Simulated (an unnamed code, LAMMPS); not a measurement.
**Free surface of aqueous K+ and HSO4-, 4.8 mol of salt per kg of water, from a frame at 400 K (126 atoms): geometry optimisation**

How does free surface of aqueous K+ and HSO4-, 4.8 mol of salt per kg of water, from a frame at 400 K (126 atoms) relax, and what do bonds, charges and levels look like afterwards?

Program: the unnamed code. Level of theory: Kohn-Sham DFT, r2SCAN+D4, PAW (set soft_2), plane waves. Results are calculated unless marked as measured.

### Step 1. Starting point

The cell holds 126 atoms: 47 O, 3 S, 73 H and 3 K. Cell: a = 10.172 Å, b = 10.172 Å, c = 22.315 Å, α = 90.0°, β = 90.0°, γ = 90.0°. 35 H2O, 3 K+, 3 HSO4- placed at random, at 1.35 g/cm³, as a film with 10 Å of vacuum; overlaps pushed apart, then 10 ps at 440 K with Joung-Cheatham ions (J. Phys. Chem. B 112, 9020 (2008)); MMFF94 bonds, angles, torsions, charges and radii (Halgren, J. Comput. Chem. 17, 490 (1996)) in harmonic and 12-6 forms; SPC/E water (Berendsen, Grigera and Straatsma, J. Phys. Chem. 91, 6269 (1987)). Snapshot after 20 ps at 400 K and fixed volume. Vacuum lies along c.

Limits known from the start: The network of contacts between molecules at the start is that of the classical potential that made the cell. The concentration wasn't checked against solubility and may exceed it. Sampling is at Γ alone, for a cell whose shortest periodic width is 10 Å.

### Step 2. How the cell was made

A classical potential supplies the starting structure, since it reaches far longer times than DFT.

This step: classical MD, Joung-Cheatham ions (J. Phys. Chem. B 112, 9020 (2008)); MMFF94 bonds, angles, torsions, charges and radii (Halgren, J. Comput. Chem. 17, 490 (1996)) in harmonic and 12-6 forms; SPC/E water (Berendsen, Grigera and Straatsma, J. Phys. Chem. 91, 6269 (1987)) (LAMMPS 22 Jul 2025 - Update 4).

in.lmp reads:

```
# free surface of aqueous K+ and HSO4-, 4.8 mol of salt per kg of water
units real
atom_style full
boundary p p p
bond_style harmonic
angle_style harmonic
dihedral_style opls
improper_style harmonic
special_bonds lj 0 0 0.5 coul 0 0 0.75
read_data data.lmp
neigh_modify delay 0 every 1 check yes one 4000
comm_modify cutoff 12.0
timestep 0.5
thermo_style custom step time temp pe press density
thermo_modify norm yes
# push overlapping molecules apart
pair_style soft 2.6
pair_coeff * * 0.0
variable a equal ramp(1,60)
fix ad all adapt 1 pair soft a * * v_a
velocity all create 440 475751 mom yes dist gaussian
fix lim all nve/limit 0.03
fix lan all langevin 440 440 50 475752 zero yes
thermo 1000
run 3000 post no
unfix ad
pair_style lj/cut/coul/long 9.0
pair_modify mix arithmetic
pair_coeff 1 1 0.0763 3.0430   # O
pair_coeff 2 2 0.2681 3.4180   # S
pair_coeff 3 3 0.0763 3.0960   # O
pair_coeff 4 4 0.0100 1.2000   # H
pair_coeff 5 5 0.1553 3.1660   # O
pair_coeff 6 6 0.0000 1.0000   # H
# [... 20 lines left out ...]
compute msd all msd com yes
thermo 5000
fix md all nvt temp 400 400 100
run 20000 post no
print "== T400: mean square displacement over the hold $(c_msd[4]:%.2f) A^2"
unfix md
uncompute msd
write_dump all custom T400.dump id type xs ys zs modify sort id
```

On the command line:

```console
> lmp -in in.lmp -log none -nocite
```

What it wrote:

```text
LAMMPS (22 Jul 2025 - Update 4)
Reading data file ...
  orthogonal box = (0 0 0) to (10.17201 10.17201 22.31508)
  126 atoms
  orthogonal box = (0 0 0) to (10.17201 10.17201 22.31508)
  85 bonds
  56 angles
  9 dihedrals
WARNING: Bond/angle/dihedral extent > half of periodic box length
   Step          Time           Temp          PotEng         Press         Density
         0   0              440            0.51117153     5163.9947      0.74723564
      1000   500            382.56367      0.946078       7694.5764      0.74723564
      2000   1000           414.83342      0.86653723     2622.5707      0.74723564
      3000   1500           479.61677      0.7986002      2404.8965      0.74723564
WARNING: Bond/angle/dihedral extent > half of periodic box length
PPPM initialization ...
WARNING: System is not charge neutral, net charge = -0.0003
[... 33 lines left out ...]
WARNING: Bond/angle/dihedral extent > half of periodic box length
   Step          Time           Temp          PotEng         Press         Density
[... 4 lines left out ...]
WARNING: Bond/angle/dihedral extent > half of periodic box length
WARNING: Bond/angle/dihedral extent > half of periodic box length
   Step          Time           Temp          PotEng         Press         Density
[... 2 lines left out ...]
     25000   24000          379.44894     -9.0474002     -2813.4411      0.74723564
     30000   29000          356.65409     -9.1390793     -690.9351       0.74723564
     35000   34000          385.20019     -9.0399597     -26.419541      0.74723564
     37000   36000          360.67384     -9.0202782     -2926.2919      0.74723564
WARNING: Bond/angle/dihedral extent > half of periodic box length
== T400: mean square displacement over the hold 64.26 A^2
```

The input also reads data.lmp (atoms, bonds and types; not printed here).

### Step 3. Single point at the start

A single point comes first, to see the forces before anything moves.

input.yaml reads:

```yaml
crystal:
  lattice:
    - [10.17201, 0.0, 0.0]
    - [0.0, 10.17201, 0.0]
    - [0.0, 0.0, 22.31508]
  atoms:
    - { symbol: O, position: [0.8628, 0.2641, 0.49266] }
    - { symbol: S, position: [0.90502, 0.2906, 0.56241] }
    - { symbol: O, position: [0.82436, 0.19903, 0.59832] }
    - { symbol: O, position: [0.04574, 0.26898, 0.5657] }
    - { symbol: O, position: [0.87356, 0.42666, 0.57035] }
    - { symbol: H, position: [0.77336, 0.25382, 0.48195] }
    - { symbol: O, position: [0.64814, 0.83698, 0.34801] }
    - { symbol: S, position: [0.64939, 0.95466, 0.39596] }
    - { symbol: O, position: [0.77972, 0.01243, 0.38994] }
    - { symbol: O, position: [0.54045, 0.04379, 0.37918] }
    - { symbol: O, position: [0.61377, 0.8936, 0.45475] }
    - { symbol: H, position: [0.71338, 0.87027, 0.31999] }
    - { symbol: O, position: [0.42989, 0.24401, 0.45281] }
    - { symbol: S, position: [0.49055, 0.21641, 0.51596] }
    - { symbol: O, position: [0.48628, 0.34194, 0.54603] }
    - { symbol: O, position: [0.40039, 0.12944, 0.5444] }
    - { symbol: O, position: [0.62108, 0.16885, 0.50016] }
    - { symbol: H, position: [0.45684, 0.16233, 0.4292] }
    - { symbol: O, position: [0.11988, 0.88107, 0.83798] }
    - { symbol: H, position: [0.06553, 0.85338, 0.87312] }
    - { symbol: H, position: [0.106, 0.8181, 0.80415] }
    - { symbol: O, position: [0.7704, 0.70812, 0.57622] }
    - { symbol: H, position: [0.69959, 0.64935, 0.59198] }
    - { symbol: H, position: [0.82127, 0.66075, 0.54453] }
    - { symbol: O, position: [0.31735, 0.14254, 0.18786] }
    - { symbol: H, position: [0.30874, 0.12424, 0.14401] }
    - { symbol: H, position: [0.2559, 0.08437, 0.21068] }
    - { symbol: O, position: [0.07106, 0.69875, 0.75606] }
    - { symbol: H, position: [0.11886, 0.61531, 0.76538] }
    - { symbol: H, position: [0.97669, 0.68966, 0.7679] }
    - { symbol: O, position: [0.28785, 0.97606, 0.37814] }
    - { symbol: H, position: [0.3078, 0.88791, 0.39578] }
    [... 88 atom lines left out ...]
    - { symbol: O, position: [0.81683, 0.70929, 0.79827] }
    - { symbol: H, position: [0.79151, 0.61438, 0.7964] }
    - { symbol: H, position: [0.73694, 0.76378, 0.80633] }
    - { symbol: K, position: [0.52966, 0.63779, 0.46586] }
    - { symbol: K, position: [0.79905, 0.988, 0.519] }
    - { symbol: K, position: [0.84118, 0.81996, 0.67621] }
kpoints:
  mp_grid: { grid: [1, 1, 1] }
hamiltonian:
  xc: r2scan
  dispersion: d4
scf:
  occupations: { method: fixed }
output:
  forces: true
  populations: intrinsic
  dos:
    method: { smearing: { sigma: 0.08 } }
    de: 0.1
    projected: { site_lists: { H: [H], K: [K], O: [O], S: [S] } }
  eigenvalues: true
```

On the command line:

```console
> dft run input.yaml --threads 4 --pin off --max-ram 8192MiB --backend cpu --events-out ev --progress --plain --runs-dir out
```

What it wrote:

```text
Engine: dft, aarch64-unknown-linux-gnu
Pseudopotentials: kind: paw
Pseudopotential: O, paw, valence charge 6, recommended cutoff 500 eV (meta_gga), O.paw
Pseudopotential: S, paw, valence charge 6, recommended cutoff 500 eV (meta_gga), S.paw
Pseudopotential: H, paw, valence charge 1, recommended cutoff 500 eV (meta_gga), H.paw
Pseudopotential: K, paw, valence charge 9, recommended cutoff 500 eV (meta_gga), K.paw
[... 6 lines on functional and potentials left out ...]
Crystal: 126 atoms, lattice volume = 2308.937 Å³
Basis set: ecut = 500 eV, 58701 PW (Γ), exchange–correlation on 300×300×720 points (64 copies of the dense FFT grid, shifted against one another)
Bands: 326, of which v1, the nominal top of the filled ones, is band 200 counted from 1 (199 counted from 0)
Symmetry: 1 space group operations
Space group: P1 (ITA 1), of the structure as read, at distance tolerance 1.3e-4 Å
k-points: 1
[... 12 lines on functional and potentials left out ...]
Initial density: superposition of atomic densities (neutral atoms: chi_scale 0, normalization atom), corrected by the library's trained network
Initial wavefunctions: pseudopotential atomic-orbital guess
Functional: x = r2scan, c = r2scan; τ floored in thin density (d = 2e-4 eV/Å³)
SCF iter   1: F=—  HF=-35242.084155 eV  |F-HF|=—  |Δ(HF+E_count)|=         —  Δρ=5.22e-3  dr2=8.30e-1  dr2_τ=6.44e0  ethr=1.77e-3  ⟨swp⟩=4.0  Hψ=1273  notcnv=0  defer=124
preconditioner: auto → Resta (q_TF=auto, 2.037 Å⁻¹)  ε∞=1.8  [insulator: Δε(μ)=4.792 eV  Ē_g=17.457 eV  n_scr=346 (ndim 8)  ℏωp=15.2 eV  f_vac=0.502  ε∞_Penn≈1.8  vacuum switching on, ρ_ref=2.2e-2 e/Å³]
SCF iter   2: F=—  HF=-35240.603858 eV  |F-HF|=—  |Δ(HF+E_count)|=    1.48e0  Δρ=3.14e-3  dr2=9.12e-2  dr2_τ=2.92e-2  ethr=2.08e-4  ⟨swp⟩=3.0  Hψ=582  notcnv=0  defer=124
SCF iter   3: F=—  HF=-35240.594276 eV  |F-HF|=—  |Δ(HF+E_count)|=   9.58e-3  Δρ=1.23e-3  dr2=2.04e-2  dr2_τ=2.01e-3  ethr=2.28e-5  ⟨swp⟩=2.0  Hψ=380  notcnv=0  defer=124
SCF iter   4: F=—  HF=-35240.599403 eV  |F-HF|=—  |Δ(HF+E_count)|=   5.13e-3  Δρ=2.76e-4  dr2=1.32e-3  dr2_τ=2.67e-4  ethr=5.10e-6  ⟨swp⟩=3.0  Hψ=409  notcnv=0  defer=124
SCF iter   5: F=—  HF=-35240.599814 eV  |F-HF|=—  |Δ(HF+E_count)|=   4.10e-4  Δρ=1.25e-4  dr2=2.46e-4  dr2_τ=4.96e-5  ethr=3.31e-7  ⟨swp⟩=3.0  Hψ=466  notcnv=0  defer=124
SCF iter   6: F=—  HF=-35240.599886 eV  |F-HF|=—  |Δ(HF+E_count)|=   7.21e-5  Δρ=3.18e-5  dr2=1.59e-5  dr2_τ=2.85e-6  ethr=6.14e-8  ⟨swp⟩=2.0  Hψ=406  notcnv=0  defer=124
SCF iter   7: F=—  HF=-35240.599523 eV  |F-HF|=—  |Δ(HF+E_count)|=   3.62e-4  Δρ=1.34e-5  dr2=2.98e-6  dr2_τ=4.99e-7  ethr=3.97e-9  ⟨swp⟩=2.0  Hψ=516  notcnv=0  defer=120
SCF iter   8: F=—  HF=-35240.599526 eV  |F-HF|=—  |Δ(HF+E_count)|=   2.64e-6  Δρ=4.18e-6  dr2=2.60e-7  dr2_τ=5.73e-8  ethr=7.46e-10  ⟨swp⟩=3.0  Hψ=418  notcnv=0  defer=121
SCF iter   9: F=-35240.599526 eV  HF=-35240.599526 eV  |F-HF|=2.04e-8  |Δ(HF+E_count)|=   4.70e-7  Δρ=1.39e-6  dr2=3.10e-8  dr2_τ=5.57e-9  ethr=2.50e-11  ⟨swp⟩=24.0  Hψ=2710  notcnv=0
SCF 1 converged in 9 iterations: F = -35240.599526 eV  dr2 = 3.10e-8
  greatest PAW one-centre occupation: 0.989 electrons in one spin orbital (limit 2), on the K atom at site 124 (counted from 0), in its partial waves of l = 0
SCF converged after 9 iterations
Free energy (F): -35240.599526 eV
Harris-Foulkes:  -35240.599526 eV  (|F-HF|=2.04e-8)
Internal energy: -35240.599526 eV  (E = F + TS)
E sigma→0 (E₀):  -35240.599526 eV
Fermi energy:    -3.563790 eV
--- Per-component energies (eV) ---
  E_band       = -4865.967139
  E_kinetic    = 10381.640326
  E_local      = -125324.989482  (includes V_loc(G=0)·N_el)
  E_nonlocal   = 2471.877478
  E_hartree    = 57896.894812
  E_xc         = -4742.895974
  E_vxc        = -6737.962445  (∫ρ·V_xc dr)
  E_paw        = -11773.796219  (= ΣΔE_a)
  E_vpaw       = -1909.163811  (= ΣTr[D̂ρ^β])
  E_aug_tail   = 0.017523  (compensation charges beyond the density's cutoff)
  E_vtau       = 458.835042  (kinetic-family band-sum trace: ∫τ·v_τ [+ j·A + Jᵃ·Aᵃ] dr)
  E_ewald      = 35854.990247
  E_disp       = -1.919160  (pairwise vdW)
  E_core_change = -2.419079  (= ΣΔE_core)
  E_smearing   = -0.000000  (= −TS)
  E_closure    = 0.000000  (closes the sum)
  Σ components = -35240.599526   (vs F -35240.599526, Δ=0.00e0)
--- Forces (eV/Å), atoms counted from 1 ---
  atom   1  O      3.20318129    -0.19663734     0.64026123
  atom   2  S     -1.37751099    -1.14359355    -0.57190416
  atom   3  O      1.22196764     1.02206569    -1.13429328
  atom   4  O     -0.46609168    -0.44102950    -0.64667575
  atom   5  O     -0.77749052     1.05199113    -0.39326900
  atom   6  H     -1.57136941     0.14870811     0.47406711
  atom   7  O     -0.39889882     0.64723372     1.17905868
  atom   8  S     -1.29334044    -0.30419301     0.56080758
  atom   9  O     -1.39383397    -0.26755583     0.92029774
  atom  10  O      1.07128947    -0.15961276     0.05185087
  atom  11  O      1.93733864     0.03758446    -2.80777833
  atom  12  H      0.70710823    -0.26936694    -1.16396355
  atom  13  O     -0.02744845    -1.13329773    -1.48929522
  atom  14  S      1.65596610     1.98024850    -1.66384118
[...]
atom 125  K      0.64353519    -0.32133899     0.59801527
  atom 126  K      0.17124213    -0.30683706     0.27472535
  max |Σ_I F_I| component: 1.04e-4 eV/Å
--- Band table (eV) ---
  k-point 0: bands = ["-32.6293", "-32.5127", "-31.5953", "-29.4183", [... 310 levels ...], "8.0091", "8.0614", "8.1082", "8.1395", "8.1638", "8.2030", "8.2875", "8.3082", "8.3444", "8.3753", "8.3949", "8.4255"]
--- intrinsic populations: 126 sites ---
  site symbol       q [e]
     0      O      6.8260
     1      S      3.5139
     2      O      6.9289
[...]
125      K      8.1416
  spilling = 0.000000 (of n_electrons = 400.000000)
```

The job ended after 60 s (4 threads of Arm Neoverse V2, shared host; peak memory 5.7 GiB).

Numbers from this run:

- free energy: -35240.5995 eV
- free energy per atom: -279.6873 eV/atom
- SCF cycles: 9
- r.m.s. force component: 0.8842 eV/Å
- longest force: 3.412 eV/Å
- Fermi energy: -3.564 eV
- gap (highest filled to lowest empty level): 4.585 eV

The r.m.s. force component of 0.88 eV/Å sets the starting point.

Length of the force by element:

```tsv
element	coordination	atoms	mean length of the force (eV/Å)	spread	least	most
H	all	73	1.59	0.303	0.558	2.10
K	all	3	0.565	0.268	0.314	0.935
O	all	47	1.26	0.545	0.493	3.41
S	all	3	2.13	0.688	1.44	3.07
```

(Part 1 of 2 ends here.)

[Logs are printed without paths, hosts, clocks, repeated set-up lines and the standing remarks that a program may print on its own settings, such as how far it seeks lower states.]

[Hosts, paths, dates, database ids (printed as entryN), source tags and the programs' standing remarks are cut or masked in the printed files.]

[The MMFF94 radii named for the starting cell were scaled by 0.96; in molecules described by MMFF94, hydrogen bound to N, O or S took a small fixed 12-6 site in their place.]
